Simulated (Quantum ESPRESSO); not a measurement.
# CrPdO2: which magnetic order is lowest

Wanted: the moments of CrPdO2 and the energy of each order that was tried.

Program: Quantum ESPRESSO 7.5. Level of theory: LDA with U = 3.5 eV on Cr d (ortho-atomic projectors); plane waves with GBRV 1.5 LDA potentials, no spin-orbit coupling. Results are calculated unless marked as measured.

The experiments to compare with:

“Magnetic structure of the conductive triangular-lattice antiferromagnet PdCrO2” (2014, arxiv:1403.2804) reports for PdCrO2, delafossite, by single-crystal neutron diffraction, magnetic refinement (NaCl-flux-grown single crystal, zero field, 2 K): moment (ordered moment per Cr, 120-degree structure models (3) and (4)) 2.2 μB [model-dependent refined moment; no uncertainty given; coplanar and non-coplanar models …].

### 1. Set-up

Symmetry: R-3m, No. 166, trigonal system. The conventional cell has a = 2.944 Å, b = 2.944 Å, c = 18.058 Å, α = 90.00°, β = 90.00°, γ = 120.00°. Nearest to Cr lie 6 O at 1.97 Å. Nearest to Pd lie 2 O at 2.01 Å. Nearest to O lie 3 Cr at 1.97 Å and 1 Pd at 2.01 Å. Farther neighbours and most contacts between anions are not listed.

The cell comes from Materials Project 2023-11-01, a database of computed structures, and need not be the stable phase.

### 2. Run 1, typed as ferro +

The signs are those of the starting moments on the seeded atoms, the atoms that are given a moment.

pw.in

```
&CONTROL
  calculation = 'scf'
  prefix = 'pwscf'
  outdir = './tmp'
  pseudo_dir = './pseudo'
  disk_io = 'nowf'
/
&SYSTEM
  ibrav = 0
  celldm(1) = 8
  nat = 4
  ntyp = 3
  ecutwfc = 40
  ecutrho = 280
  nbnd = 31
  occupations = 'smearing'
  smearing = 'fd'
  degauss = 0.00367493
  nspin = 2
  starting_magnetization(1) = 0.2143
  starting_magnetization(2) = 0
  starting_magnetization(3) = 0
/
&ELECTRONS
  conv_thr = 8d-09
  electron_maxstep = 150
  mixing_beta = 0.3
/
ATOMIC_SPECIES
Cr     51.9961 cr_lda_v1.5.uspp.F.UPF
Pd    106.4200 pd_lda_v1.4.uspp.F.UPF
O      15.9990 o_lda_v1.2.uspp.F.UPF
CELL_PARAMETERS alat
   0.3477229035402    0.2007579119502    1.4218766217815
  -0.3477229035402    0.2007579119502    1.4218766217815
   0.0000000000000   -0.4015158239240    1.4218766217815
ATOMIC_POSITIONS crystal
Cr      0.5000000000    0.5000000000    0.5000000000
Pd      0.0000000000    0.0000000000    0.0000000000
O       0.8886740900    0.8886740900    0.8886740900
O       0.1113259100    0.1113259100    0.1113259100
K_POINTS automatic
8 8 8 0 0 0
HUBBARD {ortho-atomic}
U Cr-3d 3.5000
```

Command:

```bash
$ OMP_NUM_THREADS=1 mpirun -n 4 pw.x -nk 4 -in pw.in > pw.out
```

What it wrote:

```text
Program PWSCF v.7.5 starts

     Message from routine setup:
     using ibrav=0 with symmetry is DISCOURAGED, use correct ibrav instead

     K-points division:     npool     =       4
     Subspace diagonalization in iterative solution of the eigenvalue problem:

     G-vector sticks info
     --------------------
     sticks:   dense  smooth     PW     G-vecs:    dense   smooth      PW
     Sum        1415     817    281                24079    10449    2169

     Using Slab Decomposition

     bravais-lattice index     =            0
     lattice parameter (alat)  =       8.0000  a.u.
     unit-cell volume          =     304.9222 (a.u.)^3
     number of atoms/cell      =            4
     number of atomic types    =            3
     number of electrons       =        42.00
     number of Kohn-Sham states=           31
     kinetic-energy cutoff     =      40.0000  Ry
     charge density cutoff     =     280.0000  Ry
     scf convergence threshold =      8.0E-09
     mixing beta               =       0.3000
     number of iterations used =            8  plain     mixing
     Exchange-correlation= SLA  PZ   NOGX NOGC
                           (   1   1   0   0   0   0   0)
     Hubbard projectors: ortho-atomic
     Hubbard parameters of DFT+U (Dudarev formulation) in eV:
     U(Cr-3d) =  3.5000

     Internal variables: lda_plus_u =T, lda_plus_u_kind = 0

     Internal variables: orbital_resolved =F, hub_pot_fix =F, apply_U = F

     celldm(1)=   8.000000  celldm(2)=   0.000000  celldm(3)=   0.000000
     celldm(4)=   0.000000  celldm(5)=   0.000000  celldm(6)=   0.000000

     crystal axes: (cart. coord. in units of alat)
               a(1) = (   0.347723   0.200758   1.421877 )
               a(2) = (  -0.347723   0.200758   1.421877 )
               a(3) = (   0.000000  -0.401516   1.421877 )

     reciprocal axes: (cart. coord. in units 2 pi/alat)
               b(1) = (  1.437927  0.830187  0.234432 )
               b(2) = ( -1.437927  0.830187  0.234432 )
               b(3) = ( -0.000000 -1.660375  0.234432 )

     PseudoPot. # 1 for Cr read from file:
     cr_lda_v1.5.uspp.F.UPF
     Pseudo is Ultrasoft + core correction, Zval = 14.0
     Generated by new atomic code, or converted to UPF format
     Using radial grid of  857 points,  6 beta functions with:
                l(1) =   0
                l(2) =   0
                l(3) =   1
                l(4) =   1
                l(5) =   2
                l(6) =   2
     Q(r) pseudized with  8 coefficients,  rinner =    0.950   0.950   0.950
                                                       0.950   0.950

     PseudoPot. # 2 for Pd read from file:
     pd_lda_v1.4.uspp.F.UPF
     Pseudo is Ultrasoft + core correction, Zval = 16.0
     Generated by new atomic code, or converted to UPF format
     Using radial grid of  887 points,  6 beta functions with:
                l(1) =   0
                l(2) =   0
                l(3) =   1
                l(4) =   1
                l(5) =   2
                l(6) =   2
     Q(r) pseudized with  8 coefficients,  rinner =    1.130   1.130   1.130
                                                       1.130   1.130

     PseudoPot. # 3 for O  read from file:
     o_lda_v1.2.uspp.F.UPF
     Pseudo is Ultrasoft + core correction, Zval =  6.0
     Generated by new atomic code, or converted to UPF format
     Using radial grid of  737 points,  5 beta functions with:
                l(1) =   0
                l(2) =   0
                l(3) =   1
                l(4) =   1
                l(5) =   2
     Q(r) pseudized with  8 coefficients,  rinner =    0.900   0.900   0.900
                                                       0.900   0.900

     atomic species   valence    mass     pseudopotential
     Cr               14.00    51.99610     Cr( 1.00)
     Pd               16.00   106.42000     Pd( 1.00)
     O                 6.00    15.99900     O ( 1.00)

     Starting magnetic structure
     atomic species   magnetization
     Cr              0.214
     Pd              0.000
     O               0.000

     12 Sym. Ops., with inversion, found

   Cartesian axes

     site n.     atom                  positions (alat units)
         1        Cr     tau(   1) = (   0.0000000  -0.0000000   2.1328149  )
         2        Pd     tau(   2) = (   0.0000000   0.0000000   0.0000000  )
         3        O      tau(   3) = (   0.0000000  -0.0000000   3.7907547  )
         4        O      tau(   4) = (   0.0000000  -0.0000000   0.4748751  )

     number of k points=    65  Fermi-Dirac smearing, width (Ry)=  0.0037
                       cart. coord. in units 2pi/alat
        k(    1) = (   0.0000000   0.0000000   0.0000000), wk =   0.0019531
        k(    2) = (  -0.0000000  -0.2075468   0.0293040), wk =   0.0117188
        k(    3) = (  -0.0000000  -0.4150936   0.0586080), wk =   0.0117188
        k(    4) = (  -0.0000000  -0.6226405   0.0879120), wk =   0.0117188
        k(    5) = (   0.0000000   0.8301873  -0.1172160), wk =   0.0058594
        [... 60 further k-points ...]

     Dense  grid:    24079 G-vectors     FFT dimensions: (  64,  64,  64)

     Smooth grid:    10449 G-vectors     FFT dimensions: (  48,  48,  48)

     Check: negative core charge=   -0.000005
     Generating pointlists ...
     new r_m :   0.1921 (alat units)  1.5370 (a.u.) for type    1
     new r_m :   0.1959 (alat units)  1.5671 (a.u.) for type    2
     new r_m :   0.1921 (alat units)  1.5370 (a.u.) for type    3

     Initial potential from superposition of free atoms

     starting charge      40.5000, renormalised to      42.0000

     negative rho (up, down):  3.829E-02 3.813E-02

     STARTING HUBBARD OCCUPATIONS:

     =================== HUBBARD OCCUPATIONS ===================
     ------------------------ ATOM    1 ------------------------
     Tr[ns(  1)] (up, down, total) =   3.40000  0.00000  3.40000
     Atomic magnetic moment for atom   1 =   3.40000
     [... lines left out ...]
     Number of occupied Hubbard levels =    3.4000

     Atomic wfc used for Hubbard projectors are orthogonalized

     Starting wfcs are   30 randomized atomic wfcs +    1 random wfcs

     Self-consistent Calculation

     iteration #  1     ecut=    40.00 Ry     beta= 0.30
     Davidson diagonalization with overlap
     ethr =  1.00E-02,  avg # of iterations =  5.7

     =================== HUBBARD OCCUPATIONS ===================
     ------------------------ ATOM    1 ------------------------
     Tr[ns(  1)] (up, down, total) =   4.89220  2.62073  7.51293
     Atomic magnetic moment for atom   1 =   2.27147
     [... lines left out ...]
     Number of occupied Hubbard levels =    7.5129

     negative rho (up, down):  3.658E-02 3.678E-02

     total energy              =    -425.58601455 Ry
     estimated scf accuracy    <      31.20794164 Ry

     total magnetization       =     2.47 Bohr mag/cell
     absolute magnetization    =     2.60 Bohr mag/cell

     iteration #  2     ecut=    40.00 Ry     beta= 0.30
     Davidson diagonalization with overlap
     ethr =  1.00E-02,  avg # of iterations =  3.5

     negative rho (up, down):  3.790E-02 3.833E-02

     total energy              =    -436.26080823 Ry
     estimated scf accuracy    <      62.47713959 Ry

     total magnetization       =     0.32 Bohr mag/cell
     absolute magnetization    =     0.36 Bohr mag/cell

     iteration #  3     ecut=    40.00 Ry     beta= 0.30
     Davidson diagonalization with overlap
     ethr =  1.00E-02,  avg # of iterations =  4.6

     negative rho (up, down):  3.801E-02 3.855E-02

     total energy              =    -439.07036938 Ry
     estimated scf accuracy    <      14.10059727 Ry

     total magnetization       =     0.00 Bohr mag/cell
     absolute magnetization    =     0.49 Bohr mag/cell

     [... further iterations left out ...]

     iteration # 15     ecut=    40.00 Ry     beta= 0.30
     Davidson diagonalization with overlap
     ethr =  3.62E-09,  avg # of iterations =  1.9

     negative rho (up, down):  3.797E-02 4.154E-02

     total energy              =    -438.81086403 Ry
     estimated scf accuracy    <       0.00000101 Ry

     total magnetization       =     2.91 Bohr mag/cell
     absolute magnetization    =     3.17 Bohr mag/cell

     iteration # 16     ecut=    40.00 Ry     beta= 0.30
     Davidson diagonalization with overlap
     ethr =  2.40E-09,  avg # of iterations =  1.9

     negative rho (up, down):  3.796E-02 4.154E-02

     total energy              =    -438.81086431 Ry
     estimated scf accuracy    <       0.00000030 Ry

     total magnetization       =     2.91 Bohr mag/cell
     absolute magnetization    =     3.17 Bohr mag/cell

     iteration # 17     ecut=    40.00 Ry     beta= 0.30
     Davidson diagonalization with overlap
     ethr =  7.25E-10,  avg # of iterations =  1.1

     negative rho (up, down):  3.796E-02 4.154E-02

     total energy              =    -438.81086434 Ry
     estimated scf accuracy    <       0.00000002 Ry

     total magnetization       =     2.91 Bohr mag/cell
     absolute magnetization    =     3.17 Bohr mag/cell

     iteration # 18     ecut=    40.00 Ry     beta= 0.30
     Davidson diagonalization with overlap
     ethr =  3.95E-11,  avg # of iterations =  1.7

     negative rho (up, down):  3.796E-02 4.154E-02

     Magnetic moment per site  (integrated on atomic sphere of radius R)
     atom   1 (R=0.192)  charge= 10.8813  magn=  2.4631
     atom   2 (R=0.196)  charge= 11.9612  magn= -0.0328
     atom   3 (R=0.192)  charge=  5.4649  magn= -0.0287
     atom   4 (R=0.192)  charge=  5.4649  magn= -0.0287

     End of self-consistent calculation

     =================== HUBBARD OCCUPATIONS ===================
     ------------------------ ATOM    1 ------------------------
     Tr[ns(  1)] (up, down, total) =   3.60234  0.58947  4.19181
     Atomic magnetic moment for atom   1 =   3.01287
     [... lines left out ...]
     Number of occupied Hubbard levels =    4.1918

     Number of k-points >= 100: set verbosity='high' to print the bands.

     the Fermi energy is    12.6521 ev

!    total energy              =    -438.81086435 Ry
     estimated scf accuracy    <          7.3E-10 Ry
     smearing contrib. (-TS)   =      -0.00092196 Ry
     internal energy E=F+TS    =    -438.80994238 Ry

     The total energy is F=E-TS. E is the sum of the following terms:
     one-electron contribution =    -159.95583857 Ry
     hartree contribution      =     105.56092897 Ry
     xc contribution           =     -67.73040437 Ry
     ewald contribution        =    -316.81187661 Ry
     Hubbard energy            =       0.12724820 Ry

     total magnetization       =     2.91 Bohr mag/cell
     absolute magnetization    =     3.17 Bohr mag/cell

     convergence has been achieved in  18 iterations

=------------------------------------------------------------------------------=
   JOB DONE.
=------------------------------------------------------------------------------=
```

Run time: 84 s. Hardware: 4 MPI ranks of Intel Xeon Platinum 8375C at 2.90GHz (Ice Lake), shared host; peak memory 0.52 GiB.

Spin moment in the atom's sphere by atom:

```
atom  spin moment in the atom's sphere (μB)
 Cr1                                   2.46
 Pd2                                  -0.03
  O3                                  -0.03
  O4                                  -0.03
```

This step gave:

- smearing term TS: 0.01254 eV
- magnetization: 2.909 μB
- absolute magnetization: 3.168 μB
- final state: ferromagnetic

Spin density in the ac plane of the conventional cell at fractional y = 0.000, with atoms of Cr and Pd and O within 0.2 Å of it.

Ten even steps from '_' (0.0 e/Å³) to '@' (3.0 e/Å³), each cell a mean:
```
____________________________
____________________________
____________________________
____________________________
____________________________
____________________________
____________________________
____________________________
____________________________
____________________________
____________________________
@@##==..______________::==%%
##++::..______________..--**
____________________________
____________________________
____________________________
____________________________
____________________________
____________________________
____________________________
____________________________
____________________________
____________________________
____________________________
```
Columns run along a (2.9 Å), rows up along c (18.1 Å), edges of the conventional cell, whose origin can differ from the input's. Atoms in or near the plane, at fractional coordinates: Cr at (0.00, 0.50), Pd at (0.00, 0.00), O at (0.00, 0.89), O at (0.00, 0.11).

Valence density in the ac plane of the conventional cell at fractional y = 0.000, with atoms of Cr and Pd and O within 0.2 Å of it. It is the smooth field of the valence electrons, not physical close to the nuclei.

Ten steps, logarithmic in the rise over the least value, from '0' (0.05 × 1e0 e/Å³) to '9' (9.93 × 1e0 e/Å³), each cell a mean:
```
88864211234788
55432100012345
98753211124678
65543333333456
11122344432111
00012333322100
00011222211000
11123444443211
11123344432211
00011122211000
33222333332233
99863322234799
99753333334689
22122233322112
00011122211000
11123444443211
11123344432211
00001122211000
00012334332100
11122344432211
77643333333567
88753211124578
55432100012345
69974321235798
```
Columns run along a (2.9 Å), rows up along c (18.1 Å), edges of the conventional cell, whose origin can differ from the input's. Atoms in or near the plane, at fractional coordinates: Cr at (0.00, 0.50), Pd at (0.00, 0.00), O at (0.00, 0.89), O at (0.00, 0.11).

(Part 1 of 2 ends here.)

[Logs and program files are shortened in this print: banners, set-up blocks, solver, clock and traceback lines can be left out without a mark of their own.]

[Logs are printed without paths, hosts, clocks, repeated set-up lines and the standing remarks that a program may print on its own settings, such as how far it seeks lower states.]

[Hosts, paths, dates, database ids (printed as entryN), source tags and the programs' standing remarks are cut or masked in the printed files.]

[Where a cell is said to come from a database of computed structures, the database is the Materials Project.]
